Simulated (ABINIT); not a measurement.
# Quasiparticle gap of In2S3 (R-3c) in ABINIT, part 2 of 3

How does a plane-wave GW calculation on In2S3 (R-3c) run from the first input to the gap?

ABINIT 10.8.3; PBEsol and many-body steps on it, plane waves. Known limits of the many-body steps: not at the basis limit; mesh may overstate the screening; no spin-orbit coupling; coarse k mesh.

So far. Step 2 (Ground state): The gap is indirect, with the least direct gap 0.22 eV higher.

### Step 3. Bands along the symmetry lines

Level of this step: DFT, PBEsol, plane waves, norm-conserving pseudopotentials (ABINIT).

Levels along a band path, at the cheap level, show where the edges lie and whether the meshes to come will hold them.

File run.abi:

```
acell 3*1.0 Angstrom
rprim 
  3.280500000020 1.893997558088 5.856666666700
  -3.280500000020 1.893997558088 5.856666666700
  0.000000000000 -3.787995116177 5.856666666700
ntypat 2
znucl 49 16
natom 10
typat 1 1 1 1 2 2 2 2 2 2
xred 
  0.355000000000 0.355000000000 0.355000000000
  0.145000000000 0.145000000000 0.145000000000
  0.645000000000 0.645000000000 0.645000000000
  0.855000000000 0.855000000000 0.855000000000
  0.560000000000 0.940000000000 0.250000000000
  0.250000000000 0.560000000000 0.940000000000
  0.940000000000 0.250000000000 0.560000000000
  0.440000000000 0.060000000000 0.750000000000
  0.750000000000 0.440000000000 0.060000000000
  0.060000000000 0.750000000000 0.440000000000
pp_dirpath "pseudos"
pseudos "In.upf, S.upf"
ecut 33
iscf -2
irdden 1
kptopt 0
nkpt 31
kpt 
  0.00000000 0.00000000 0.00000000
  0.12500000 0.12500000 0.12500000
  0.25000000 0.25000000 0.25000000
  0.37500000 0.37500000 0.37500000
  0.50000000 0.50000000 0.50000000
  0.56590297 0.43409703 0.50000000
  0.63180593 0.36819407 0.50000000
  0.69770889 0.30229111 0.50000000
  0.76361186 0.23638814 0.50000000
  0.50000000 -0.23638814 0.23638814
  0.50000000 -0.17729111 0.17729111
  0.50000000 -0.11819407 0.11819407
  0.50000000 -0.05909703 0.05909703
  0.50000000 0.00000000 0.00000000
  0.37500000 0.00000000 0.00000000
  0.25000000 0.00000000 0.00000000
  0.12500000 0.00000000 0.00000000
  0.00000000 0.00000000 0.00000000
  0.09204852 -0.09204852 0.00000000
  0.18409703 -0.18409703 0.00000000
  0.27614555 -0.27614555 0.00000000
  0.36819407 -0.36819407 0.00000000
  0.63180593 0.00000000 0.36819407
  0.59885445 0.00000000 0.40114555
  0.56590297 0.00000000 0.43409703
  0.53295148 0.00000000 0.46704852
  0.50000000 0.00000000 0.50000000
  0.37500000 0.00000000 0.37500000
  0.25000000 0.00000000 0.25000000
  0.12500000 0.00000000 0.12500000
  0.00000000 0.00000000 0.00000000
istwfk *1
nband 67
nbdbuf 2
tolwfr 1e-08
nstep 40
prtwf 0
prtvol 0
indata_prefix "in"
outdata_prefix "out"
tmpdata_prefix "tmp"
```

The run is started by

```sh
$ OMP_NUM_THREADS=1 mpirun -n 4 abinit run.abi > log
```

Numbers of over 12 decimals in the logs are rounded to 6 here.

Output:

```text
.Version 10.8.3 of ABINIT. v10.8.2 released Aug 2026.

 Symmetries : space group R-3 c (#167); Bravais hR (rhombohedral)
[... echo of the input left out ...]
== DATASET  1 ==================================================================
-   mpi_nproc: 4, omp_nthreads: 1 (-1 if OMP is not activated)

--- !DatasetInfo
iteration_state: {dtset: 1, }
dimensions: {natom: 10, nkpt: 31, mband: 67, nsppol: 1, nspinor: 1, nspden: 1, mpw: 13378, }
cutoff_energies: {ecut:  33.0, pawecutdg:  -1.0, }
electrons: {nelect:   1.20000000E+02, charge:   0.00000000E+00, occopt:   1.00000000E+00, tsmear:   1.00000000E-02, }

 Real(R)+Recip(G) space primitive vectors, cartesian coordinates (Bohr,Bohr^-1):
 R(1)=  6.1992466  3.5791367 11.0674960  G(1)=  0.0806550  0.0465662  0.0301182
 R(2)= -6.1992466  3.5791367 11.0674960  G(2)= -0.0806550  0.0465662  0.0301182
 R(3)=  0.0000000 -7.1582733 11.0674960  G(3)=  0.0000000 -0.0931323  0.0301182
 Unit cell volume ucvol=  1.4733903E+03 bohr^3
 Angles (23,13,12)=  5.61112126E+01  5.61112126E+01  5.61112126E+01 degrees

 getcut: wavevector=  0.0000  0.0000  0.0000  ngfft=  72  72  72
         ecut(hartree)=     33.000   => boxcut(ratio)=   2.11239

--- Pseudopotential description ------------------------------------------------
- In Generated using ONCVPSP code by D. R. Hamann
- 49.00000  21.00000  180301                  znucl, zion, pspdat
12 -116133 2 -1 1940                          pspcod,pspxc,lmax,lloc,mmax
     nproj     2     2     2
  pspatm : epsatm=   33.81349078
         --- l  ekb(1:nproj) -->
             0    8.412439   -0.554044
             1    2.468690   -1.179092
             2   -3.342873   -0.954507
 pspatm: atomic psp has been read  and splines computed

- S Generated using ONCVPSP code by D. R. Hamann
- 16.00000   6.00000  180301                  znucl, zion, pspdat
12 -116133 2 -1 1146                          pspcod,pspxc,lmax,lloc,mmax
     nproj     2     2     2
  pspatm : epsatm=    8.71840686
         --- l  ekb(1:nproj) -->
[...]
pspatm: atomic psp has been read  and splines computed

--------------------------------------------------------------------------------

================================================================================
 prteigrs : about to open file out_EIG
 Non-SCF case, kpt    1 (  0.00000  0.00000  0.00000), residuals and eigenvalues=
  4.96E-09  6.13E-09  4.38E-09  3.40E-09  7.69E-09  1.63E-09  5.61E-09  7.04E-09
  2.00E-09  5.17E-09  1.60E-09  5.02E-09  1.97E-09  6.83E-09  1.70E-09  7.40E-09
  5.35E-09  5.22E-09  2.13E-09  2.59E-09  7.22E-09  7.37E-09  5.40E-09  7.41E-09
[...]
-4.0324E+00 -4.0323E+00 -4.0323E+00 -4.0323E+00 -2.5082E+00 -2.5082E+00
 -2.5082E+00 -2.5082E+00 -2.5078E+00 -2.5078E+00 -2.5078E+00 -2.5078E+00
 -2.5077E+00 -2.5077E+00 -2.5077E+00 -2.5077E+00 -3.4647E-01 -3.4647E-01
[...]
3.6926E-01
[...]
1.5636E-01  1.6239E-01  1.6239E-01  1.6292E-01  1.6660E-01  1.6660E-01
  1.9223E-01  2.5720E-01  2.8985E-01  3.5348E-01  3.5348E-01  3.6740E-01
  3.6926E-01

--- !ResultsGS
iteration_state: {dtset: 1, }
comment   : Summary of ground state results
lattice_vectors:
- [  6.1992466,   3.5791367,  11.0674960, ]
- [ -6.1992466,   3.5791367,  11.0674960, ]
- [  0.0000000,  -7.1582733,  11.0674960, ]
lattice_lengths: [  13.18068,   13.18068,   13.18068, ]
lattice_angles: [ 56.111,  56.111,  56.111, ] # degrees, (23, 13, 12)
lattice_volume:   1.4733903E+03
convergence: {deltae:  0.000E+00, res2:  0.000E+00, residm:  9.991E-09, diffor:  0.000E+00, }
etotal    :  -8.63433535E+02
entropy   :   0.00000000E+00
fermie    :   1.74541597E-01
cartesian_stress_tensor: null
pressure_GPa: null
xred      :
- [  3.5500E-01,   3.5500E-01,   3.5500E-01, In]
- [  1.4500E-01,   1.4500E-01,   1.4500E-01, In]
- [  6.4500E-01,   6.4500E-01,   6.4500E-01, In]
- [  8.5500E-01,   8.5500E-01,   8.5500E-01, In]
- [  5.6000E-01,   9.4000E-01,   2.5000E-01,  S]
- [  2.5000E-01,   5.6000E-01,   9.4000E-01,  S]
- [  9.4000E-01,   2.5000E-01,   5.6000E-01,  S]
- [  4.4000E-01,   6.0000E-02,   7.5000E-01,  S]
- [  7.5000E-01,   4.4000E-01,   6.0000E-02,  S]
- [  6.0000E-02,   7.5000E-01,   4.4000E-01,  S]
cartesian_forces: null
force_length_stats: {min: null, max: null, mean: null, }

 Integrated electronic density in atomic spheres:
 ------------------------------------------------
 Atom  Sphere_radius  Integrated_density
[...]
================================================================================

 ----iterations are completed or convergence reached----

 Mean square residual over all n,k,spin=   49.207E-10; max=  99.915E-10
 reduced coordinates (array xred) for   10 atoms
[...]
cartesian coordinates (angstrom) at end:
    1      0.000000    -3.6e-13     6.237350
    2     -0.000000    -1.5e-13     2.547650
    3      0.000000    -6.5e-13    11.332650
[...]
9      1.016955     2.026577     7.320833
   10     -2.263545    -0.132580     7.320833
 length scales=  1.889726125908  1.889726125908  1.889726125908 bohr
              =  1.000000000000  1.000000000000  1.000000000000 angstroms
 prteigrs : about to open file out_EIG
 Eigenvalues (hartree) for nkpt=  31  k points:
 kpt#   1, nband= 67, wtk=  1.00000, kpt=  0.0000  0.0000  0.0000 (reduced coord)
[...]
kpt#   2, nband= 67, wtk=  1.00000, kpt=  0.1250  0.1250  0.1250 (reduced coord)
[...]
kpt#   3, nband= 67, wtk=  1.00000, kpt=  0.2500  0.2500  0.2500 (reduced coord)
[...]
kpt#  30, nband= 67, wtk=  1.00000, kpt=  0.1250  0.0000  0.1250 (reduced coord)
[...]
0.35500    0.35515    0.36635
 kpt#  31, nband= 67, wtk=  1.00000, kpt=  0.0000  0.0000  0.0000 (reduced coord)
[...]
0.06267    0.06267    0.06772    0.13388    0.13388    0.15636    0.15636    0.16239
   0.16239    0.16292    0.16660    0.16660    0.19223    0.25720    0.28985    0.35348
   0.35348    0.36740    0.36926

== END DATASET(S) ==============================================================
================================================================================

 -outvars: echo values of variables after computation  --------
            nband          67
             nkpt          31
          spgroup         167
 [... the other variables as echoed above ...]

 Calculation completed.
```

Run time: 7.5 min. Hardware: 4 MPI ranks of Intel Xeon Platinum 8259CL at 2.50GHz (Skylake/Cascade Lake), shared host; peak memory 0.89 GiB.

Numbers from this step:

```yaml
gap: 0.4618 eV
k_of_the_valence_top: 0.1841, -0.1841, 0
k_of_the_conduction_bottom: 0, 0, 0
least_direct_gap: 0.6974 eV
```

The gap is 0.462 eV, −0.020 eV from the run before at this level.

Electronic bands along the path, in eV, zero at the top of the highest filled band:

| point | band 57 | band 58 | band 59 | band 60 | band 61 | band 62 | band 63 | band 64 |
| --- | --- | --- | --- | --- | --- | --- | --- | --- |
| Γ | -0.35 | -0.34 | -0.24 | -0.24 | 0.46 | 2.23 | 3.12 | 4.85 |
| halfway | -0.40 | -0.40 | -0.23 | -0.23 | 1.61 | 2.29 | 2.95 | 4.48 |
| T | -0.33 | -0.33 | -0.33 | -0.33 | 2.03 | 2.03 | 3.50 | 3.50 |
| halfway | -0.82 | -0.82 | -0.46 | -0.46 | 2.33 | 2.33 | 3.67 | 3.67 |
| H2 | -0.60 | -0.60 | -0.37 | -0.37 | 2.41 | 2.41 | 3.07 | 3.07 |
| jump to H0 | -0.60 | -0.60 | -0.37 | -0.37 | 2.41 | 2.41 | 3.07 | 3.07 |
| halfway | -0.57 | -0.57 | -0.26 | -0.26 | 2.23 | 2.23 | 2.96 | 2.96 |
| L | -0.97 | -0.97 | -0.16 | -0.16 | 2.24 | 2.24 | 3.13 | 3.13 |
| halfway | -0.57 | -0.56 | -0.20 | -0.02 | 1.97 | 2.20 | 3.29 | 4.17 |
| Γ | -0.35 | -0.34 | -0.24 | -0.24 | 0.46 | 2.23 | 3.12 | 4.85 |
| halfway | -0.62 | -0.22 | -0.19 | 0.00 | 2.14 | 2.27 | 3.36 | 3.66 |
| S0 | -0.62 | -0.52 | -0.48 | -0.20 | 2.27 | 2.50 | 2.74 | 3.11 |
| jump to S2 | -0.62 | -0.52 | -0.48 | -0.20 | 2.27 | 2.50 | 2.74 | 3.11 |
| halfway | -0.83 | -0.62 | -0.28 | -0.19 | 2.56 | 2.67 | 3.03 | 3.03 |
| F | -0.92 | -0.65 | -0.21 | -0.18 | 2.58 | 2.87 | 2.89 | 3.41 |
| halfway | -0.61 | -0.55 | -0.32 | -0.20 | 2.01 | 2.49 | 3.40 | 4.09 |
| Γ | -0.35 | -0.34 | -0.24 | -0.24 | 0.46 | 2.23 | 3.12 | 4.85 |

### Step 4. Empty states on the mesh, 2×2×2 mesh, 163 bands

The sums over transitions need many empty states on a uniform mesh; this step solves for them.

File run.abi:

```
acell 3*1.0 Angstrom
rprim 
  3.280500000020 1.893997558088 5.856666666700
  -3.280500000020 1.893997558088 5.856666666700
  0.000000000000 -3.787995116177 5.856666666700
ntypat 2
znucl 49 16
natom 10
typat 1 1 1 1 2 2 2 2 2 2
xred 
  0.355000000000 0.355000000000 0.355000000000
  0.145000000000 0.145000000000 0.145000000000
  0.645000000000 0.645000000000 0.645000000000
  0.855000000000 0.855000000000 0.855000000000
  0.560000000000 0.940000000000 0.250000000000
  0.250000000000 0.560000000000 0.940000000000
  0.940000000000 0.250000000000 0.560000000000
  0.440000000000 0.060000000000 0.750000000000
  0.750000000000 0.440000000000 0.060000000000
  0.060000000000 0.750000000000 0.440000000000
pp_dirpath "pseudos"
pseudos "In.upf, S.upf"
ecut 33
ngkpt 2 2 2
nshiftk 1
shiftk 0 0 0
kptopt 1
chksymbreak 0
iscf -2
irdden 1
istwfk *1
nband 163
nbdbuf 14
tolwfr 1e-09
nstep 60
prtvol 0
indata_prefix "in"
outdata_prefix "out"
tmpdata_prefix "tmp"
```

Output:

```text
.Version 10.8.3 of ABINIT. v10.8.2 released Aug 2026.

 Symmetries : space group R-3 c (#167); Bravais hR (rhombohedral)
[... echo of the input left out ...]
== DATASET  1 ==================================================================
-   mpi_nproc: 4, omp_nthreads: 1 (-1 if OMP is not activated)

--- !DatasetInfo
iteration_state: {dtset: 1, }
dimensions: {natom: 10, nkpt: 4, mband: 163, nsppol: 1, nspinor: 1, nspden: 1, mpw: 13350, }
cutoff_energies: {ecut:  33.0, pawecutdg:  -1.0, }
electrons: {nelect:   1.20000000E+02, charge:   0.00000000E+00, occopt:   1.00000000E+00, tsmear:   1.00000000E-02, }

 Real(R)+Recip(G) space primitive vectors, cartesian coordinates (Bohr,Bohr^-1):
 R(1)=  6.1992466  3.5791367 11.0674960  G(1)=  0.0806550  0.0465662  0.0301182
 R(2)= -6.1992466  3.5791367 11.0674960  G(2)= -0.0806550  0.0465662  0.0301182
 R(3)=  0.0000000 -7.1582733 11.0674960  G(3)=  0.0000000 -0.0931323  0.0301182
 Unit cell volume ucvol=  1.4733903E+03 bohr^3
 Angles (23,13,12)=  5.61112126E+01  5.61112126E+01  5.61112126E+01 degrees

 getcut: wavevector=  0.0000  0.0000  0.0000  ngfft=  72  72  72
         ecut(hartree)=     33.000   => boxcut(ratio)=   2.11239

--- Pseudopotential description ------------------------------------------------
- In Generated using ONCVPSP code by D. R. Hamann
- 49.00000  21.00000  180301                  znucl, zion, pspdat
12 -116133 2 -1 1940                          pspcod,pspxc,lmax,lloc,mmax
     nproj     2     2     2
  pspatm : epsatm=   33.81349078
         --- l  ekb(1:nproj) -->
             0    8.412439   -0.554044
             1    2.468690   -1.179092
             2   -3.342873   -0.954507
 pspatm: atomic psp has been read  and splines computed

- S Generated using ONCVPSP code by D. R. Hamann
- 16.00000   6.00000  180301                  znucl, zion, pspdat
12 -116133 2 -1 1146                          pspcod,pspxc,lmax,lloc,mmax
     nproj     2     2     2
  pspatm : epsatm=    8.71840686
         --- l  ekb(1:nproj) -->
[...]
pspatm: atomic psp has been read  and splines computed

--------------------------------------------------------------------------------

================================================================================
 prteigrs : about to open file out_EIG
 Non-SCF case, kpt    1 (  0.00000  0.00000  0.00000), residuals and eigenvalues=
  8.52E-10  9.76E-10  2.51E-10  2.90E-10  9.39E-10  9.75E-10  7.62E-10  1.46E-10
  2.84E-10  8.38E-10  1.62E-10  7.35E-10  1.31E-10  6.17E-10  1.64E-10  7.51E-10
  1.19E-10  7.68E-10  5.90E-10  6.15E-10  2.54E-10  3.79E-10  2.29E-10  8.78E-10
[...]
-4.0324E+00 -4.0323E+00 -4.0323E+00 -4.0323E+00 -2.5082E+00 -2.5082E+00
 -2.5082E+00 -2.5082E+00 -2.5078E+00 -2.5078E+00 -2.5078E+00 -2.5078E+00
 -2.5077E+00 -2.5077E+00 -2.5077E+00 -2.5077E+00 -3.4647E-01 -3.4647E-01
[...]
1.1830E+00  1.2000E+00  1.2000E+00  1.2031E+00  1.2031E+00  1.2075E+00
  1.2098E+00  1.2099E+00  1.2182E+00  1.2182E+00  1.2393E+00  1.2402E+00
  1.2443E+00
 prteigrs : prtvol=0 or 1, do not print more k-points.

--- !ResultsGS
iteration_state: {dtset: 1, }
comment   : Summary of ground state results
lattice_vectors:
- [  6.1992466,   3.5791367,  11.0674960, ]
- [ -6.1992466,   3.5791367,  11.0674960, ]
- [  0.0000000,  -7.1582733,  11.0674960, ]
lattice_lengths: [  13.18068,   13.18068,   13.18068, ]
lattice_angles: [ 56.111,  56.111,  56.111, ] # degrees, (23, 13, 12)
lattice_volume:   1.4733903E+03
convergence: {deltae:  0.000E+00, res2:  0.000E+00, residm:  9.952E-10, diffor:  0.000E+00, }
etotal    :  -8.63433535E+02
entropy   :   0.00000000E+00
fermie    :   1.74541597E-01
cartesian_stress_tensor: null
pressure_GPa: null
xred      :
- [  3.5500E-01,   3.5500E-01,   3.5500E-01, In]
- [  1.4500E-01,   1.4500E-01,   1.4500E-01, In]
- [  6.4500E-01,   6.4500E-01,   6.4500E-01, In]
- [  8.5500E-01,   8.5500E-01,   8.5500E-01, In]
- [  5.6000E-01,   9.4000E-01,   2.5000E-01,  S]
- [  2.5000E-01,   5.6000E-01,   9.4000E-01,  S]
- [  9.4000E-01,   2.5000E-01,   5.6000E-01,  S]
- [  4.4000E-01,   6.0000E-02,   7.5000E-01,  S]
- [  7.5000E-01,   4.4000E-01,   6.0000E-02,  S]
- [  6.0000E-02,   7.5000E-01,   4.4000E-01,  S]
cartesian_forces: null
force_length_stats: {min: null, max: null, mean: null, }

 Integrated electronic density in atomic spheres:
 ------------------------------------------------
 Atom  Sphere_radius  Integrated_density
[...]
================================================================================

 ----iterations are completed or convergence reached----

 Mean square residual over all n,k,spin=   48.788E-11; max=  99.517E-11
 reduced coordinates (array xred) for   10 atoms
[...]
0.060000000000      0.750000000000      0.440000000000

 cartesian coordinates (angstrom) at end:
    1      0.000000    -3.6e-13     6.237350
    2     -0.000000    -1.5e-13     2.547650
    3      0.000000    -6.5e-13    11.332650
[...]
9      1.016955     2.026577     7.320833
   10     -2.263545    -0.132580     7.320833
 length scales=  1.889726125908  1.889726125908  1.889726125908 bohr
              =  1.000000000000  1.000000000000  1.000000000000 angstroms
 prteigrs : about to open file out_EIG
 Eigenvalues (hartree) for nkpt=   4  k points:
 kpt#   1, nband=163, wtk=  0.12500, kpt=  0.0000  0.0000  0.0000 (reduced coord)
[...]
1.12792    1.14293    1.14293    1.15257    1.15257    1.17130    1.18304    1.19999
   1.19999    1.20309    1.20310    1.20752    1.20983    1.20985    1.21817    1.21819
   1.23930    1.24023    1.24428
 prteigrs : prtvol=0 or 1, do not print more k-points.

== END DATASET(S) ==============================================================
================================================================================

 -outvars: echo values of variables after computation  --------
            nband         163
             nkpt           4
          spgroup         167
 [... the other variables as echoed above ...]

 Calculation completed.
```

The job ended after 3.6 min (4 MPI ranks; peak memory 0.58 GiB; 14 min of CPU time).

Numbers from this step:

```yaml
gap: 0.6218 eV
k_of_the_valence_top: 0.5, 0, 0
k_of_the_conduction_bottom: 0, 0, 0
least_direct_gap: 0.6974 eV
k_points_computed: 4
lowest_point_of_the_top_converged_band_above_the_valence_top: 26.23 eV
```

On this mesh the gap is 0.622 eV. The earlier step found 0.481 eV, so this mesh misses an edge.

(Part 2 of 3 ends here.)

[Paths, hosts, dates, memory and timing lines, banners, echoed tables and standing remarks are left out of the program output.]

[Logs are printed without paths, hosts, clocks, repeated set-up lines and the standing remarks that a program may print on its own settings, such as how far it seeks lower states.]

[Runs of the session that timed out or met a known fault of the program may be left out.]

[Hosts, paths, dates, database ids (printed as entryN), source tags and the programs' standing remarks are cut or masked in the printed files.]

[G0W0 gaps are taken among the corrected bands and points alone; a level outside them can change the order at an edge.]

[Where the unnamed code stands beside ABINIT at settings called matched, ABINIT's density can come from a denser mesh and the files from another edition; pairs whose starting gaps differed by over 0.03 eV were left out, so agreement reads better than it is.]
